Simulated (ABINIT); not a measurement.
# Extrapolating the RPA correlation energy of zinc-blende CdS with the response cutoff

RPA correlation energies are used to compare crystal phases, but they converge slowly with the plane-wave cutoff of the response function, and each higher cutoff is costly. For zinc-blende CdS, the cubic polymorph rather than the more often measured wurtzite, three cutoffs have been run. Can they supply the complete-basis limit and the energy at a fourth, higher cutoff, and does their slope reveal how the electrons are distributed? My first attempt at the fourth energy contains an error, which is left in place until a check exposes it and is then corrected.

## The law of the tail

At large momentum transfer q, the RPA reduces to its second-order ring. Two electrons scatter into plane waves q and −q, each gaining q²/2, so the pair costs q² in Hartree units. This neglects their initial momenta and their binding. For a uniform gas of density n in a volume V, the energy beyond the cutoff q_c is

−(V/2) n² ∫ d³q/(2π)³ (4π/q²)²/q² = −(4/3) n²V/q_c³

A calculation that stops at q_c lacks this negative piece. With q_c² = 2E_c, its energy is

E(E_c) = E∞ + A E_c^(−3/2), A = (4/3) n²V/2^(3/2)

In a crystal, n² becomes the cell average of n(r)². Plotted against X = 10⁴ (E_c/eV)^(−3/2), the energies should form a straight line with intercept E∞ and slope b.

| quantity | symbol | value | unit | origin |
| --- | --- | --- | --- | --- |
| response cutoff of the withheld run | E_c^* | 179.6 | eV | setting of the series |
| volume of the cell | V | 49.62 | Å³ | from the cell |
| next to highest fitted cutoff | E(c,1) | 89.8 | eV | setting of the series |
| highest fitted cutoff | E(c,2) | 136.1 | eV | setting of the series |
| energy there (from the table) | E_1 | −16.690 | eV | computed [1] |
| energy there (from the table) | E_2 | −21.727 | eV | computed [1] |
| valence electrons in the cell | N_e | 26 | – | computed [1] |

[1] Computed: ABINIT 10.8.3, RPA screening on PBE, plane waves, norm-conserving pseudopotentials.

Constants: E_h = 27.211 eV; a_B = 0.52918 Å.

## The line through three runs

Fitted runs; u = X less its mean, w = E less its mean; the sums of the last two columns are S_xx and S_xy (computed: ABINIT 10.8.3, RPA screening on PBE, plane waves, norm-conserving pseudopotentials):

| E_c (eV) | X | E (eV) | u | w | u² | u·w |
| --- | --- | --- | --- | --- | --- | --- |
| 54.4 | 24.9231 | −10.958 | 10.59893 | 5.5003 | 112.34 | 58.30 |
| 89.8 | 11.7513 | −16.690 | −2.57287 | −0.2317 | 6.62 | 0.60 |
| 136.1 | 6.2981 | −21.727 | −8.02607 | −5.2687 | 64.42 | 42.29 |
| sum | 42.9725 | −49.375 |  |  | 183.38 | 101.19 |
| mean | 14.32417 | −16.4583 |  |  |  |  |

The least-squares slope and intercept are

b = S_xy/S_xx = 101.19/183.38 = 0.5518 eV

E∞ = Ē − b X̄ = −16.4583 − 0.5518 × 14.32417 = −24.3624 eV

Residuals of the line, E less (intercept + slope × X) (arithmetic):

| X | E | line | residual |
| --- | --- | --- | --- |
| 24.9231 | −10.958 | −10.6098 | −0.3482 |
| 11.7513 | −16.690 | −17.8780 | 1.1880 |
| 6.2981 | −21.727 | −20.8871 | −0.8399 |

To find the scatter, square the three residuals, add them, divide by n − 2 = 1 and take the root. This gives s = 1.5 eV. Residuals of three points about a fitted line always alternate in sign; here their size measures chiefly how far the points bend.

## The withheld cutoff, first attempt

The tail is governed by q_c, which grows as the root of the cutoff. I therefore take the inverse root of 179.6 and divide by 100 to bring it to the scale of the X column:

X* = 10⁴ × 179.6^(−1/2)/100 = 7.462

The line then gives an energy of about −20 eV.

This cannot be right. X must shrink as the cutoff grows, and it is already 6.2981 at 136.1 eV. The new value falls between the rows at 89.8 and 136.1 eV, and the predicted energy lies above the −21.727 eV already reached at the lower cutoff.

The fault is the exponent. The root relation gives q_c, but the tail goes as q_c⁻³, so the power of E_c is −3/2. The division by 100 only disguised the slip by producing a number of plausible size. Correctly,

X* = 10⁴ × 179.6^(−3/2) = 4.155

E* = E∞ + bX* = −24.3624 + 0.5518 × 4.155 = −22.070 eV

According to the line, the energy still missing at this cutoff is

E* − E∞ = bX* = 0.5518 × 4.155 = 2.29 eV

The standard error of the prediction is

σ_pred = s √[1 + 1/n + (X* − X̄)²/S_xx]

σ_pred = 1.5 × √(1 + 1/3 + 103.4/183.38) = 2.1 eV

The deviations are misfit rather than random error, so this is a guide without a confidence level.

## A slower rival

To see how much depends on the exponent, put E∞ + B/E_c through the two highest fitted rows:

B = (−16.690 + 21.727)/(1/89.8 − 1/136.1) = 5.037/0.003788 = 1330 eV²

E*(1/E) = −21.727 − 1330 × (1/136.1 − 1/179.6) = −24.094 eV

E∞(1/E) = −21.727 − 1330/136.1 = −31.50 eV

The two laws differ by 2.0 eV at the withheld cutoff and by 7.1 eV in the limit.

## The slope of a uniform gas

Spread the 26 valence electrons evenly over the cell, whose volume is 49.62/0.52918³ = 334.8 a_B³. Then

n²V = N_e²/V, so (4/3) N_e²/V = (4/3) × 26²/334.8 = 2.692

Conversion to eV brings one factor of E_h for the energy and E_h^(3/2) for the cutoff; the scale of X brings 10⁻⁴:

b_unif = 2.692/2^(3/2) × 27.211^(5/2) × 10⁻⁴ = 0.368 eV

| step | symbol | value | unit |
| --- | --- | --- | --- |
| slope in X | b | 0.5518 | eV |
| complete-basis limit, the intercept | E_∞ | −24.3624 | eV |
| scatter about the line | s | 1.5 | eV |
| X at the withheld cutoff | X^* | 4.155 | – |
| predicted correlation energy | E^* | −22.070 | eV |
| standard error of a prediction at the withheld row | σ_pred | 2.1 | eV |
| energy still missing at that cutoff | E^*-E_∞ | 2.29 | eV |
| slope of the 1/E_c rival through the two highest fitted rows | B | 1330 | eV² |
| its prediction at the withheld cutoff | E^*_1/E | −24.094 | eV |
| its limit | E(∞,1/E) | −31.50 | eV |
| slope in X that a uniform gas of the mean valence density would give | b_unif | 0.368 | eV |

## Against the full calculation

The reference for the two energies is the same kind of RPA calculation, run at the withheld cutoff. The reference for the uniform-gas slope is the fit above.

| quantity | model | reference value | unit | model less reference |
| --- | --- | --- | --- | --- |
| correlation energy at the withheld cutoff, E^(−3/2) line | −22.070 | −25.674 (a) | eV | +3.60 |
| the same, 1/E_c rival | −24.094 | −25.674 (a) | eV | +1.6 |
| slope of a uniform gas, against the fitted slope | 0.368 | 0.552 (b) | eV | −0.184 (−33 %) |

(a) Full calculation of the withheld cutoff, by ABINIT 10.8.3, RPA screening on PBE, plane waves, norm-conserving pseudopotentials.

(b) The fit above.

The line misses by 3.60 eV, about 1.7 times σ_pred. More telling, the energy computed at this finite cutoff, −25.674 eV, is already below the line's supposed limit of −24.3624 eV. That intercept is not the complete-basis limit, so this line through three runs supplies neither the limit nor a reliable fourth energy.

The slopes between neighbouring runs help to show why. Dividing each difference in energy by the difference in X gives roughly:

- 54.4 to 89.8 eV: 0.44 eV
- 89.8 to 136.1 eV: 0.92 eV
- 136.1 to 179.6 eV: 1.8 eV

In the asymptotic range these would be equal. Here the slope doubles at each step, but part of that comes from the cutoffs themselves. Plane waves enter in whole shells, so their number follows the nominal cutoff only roughly. Against the inverse of the actual number, which also falls as q_c⁻³, the full calculations give about equal slopes in the last two intervals and less than half as much in the first. The lowest run is thus clearly outside the range of the law, and it makes the fitted line too flat. Two equal slopes don't prove that the range has been reached, but even if the last one held from there on, several eV would still be missing at the highest cutoff.

The rival's smaller miss is little evidence for its exponent. From the last fitted row it drops 2.4 eV, but the −3/2 law drawn through the same two rows would drop about 2.0 eV. Most of its advantage over the three-point line comes from leaving out the lowest cutoff.

The likely physical cause of the small slope at low cutoffs, argued here rather than shown, is cadmium. Its 4s, 4p and 4d shells hold 18 of the 26 electrons in a small part of the cell. The deeper of these shells are bound by energies comparable with the cutoffs, so exciting them costs more than q², and their contribution to the tail emerges fully only at higher q.

## What the slope says of the density

The mean of n² cannot be smaller than the square of the mean, so the asymptotic slope must exceed the uniform value. The fitted slope does, by a factor of 1.5, but this is not a measure of the density in CdS. If the 18 cadmium electrons occupy roughly a twentieth of the cell, the mean of n² is roughly ten times the square of the mean. The last local slope, several times the uniform value, lies between the uniform gas and this estimate. Since the number of bands was raised together with the cutoff, even this reading is rough.

## Where the formula holds

The law needs q_c to be large against both the electrons' momenta and the inverse size of the sharpest features in n(r), with enough bands to match. In these runs q_c goes from about 2.0 to 3.6 a_B⁻¹, probably too low for the compact cadmium shells. Below the asymptotic range the full RPA response takes over, with shell binding and, at small q, screening by rings of all orders. Ordinary temperatures and doping hardly matter, because thermal energies are tiny beside the cutoffs and dopants barely change the total density.

For comparing phases the outlook is better than for the total energy: the cadmium shells are nearly the same in each phase, so much of the missing energy cancels when the cutoffs are equal.

Wall times in the study that this comes from, which may hold more runs than are used here (ABINIT, PBE, CdS, 2 atoms, k-mesh 4×4×4, cutoff 47 Ha), all on 4 MPI ranks of Arm Neoverse V1, shared host:

| run | bands | screening cutoff | wall time |
| --- | --- | --- | --- |
| states at fixed density | 239 | – | 2.7 min |
| screening | 47 | 2 Ha | 13 s |
| screening | 86 | 3.3 Ha | 31 s |
| screening | 147 | 5 Ha | 66 s |
| screening | 219 | 6.6 Ha | 3.7 min |

Each time is that of one step. Some steps read the files of earlier runs, which need not all be listed here.

[Starting structures of one or more of these runs were taken from the Crystallography Open Database.]
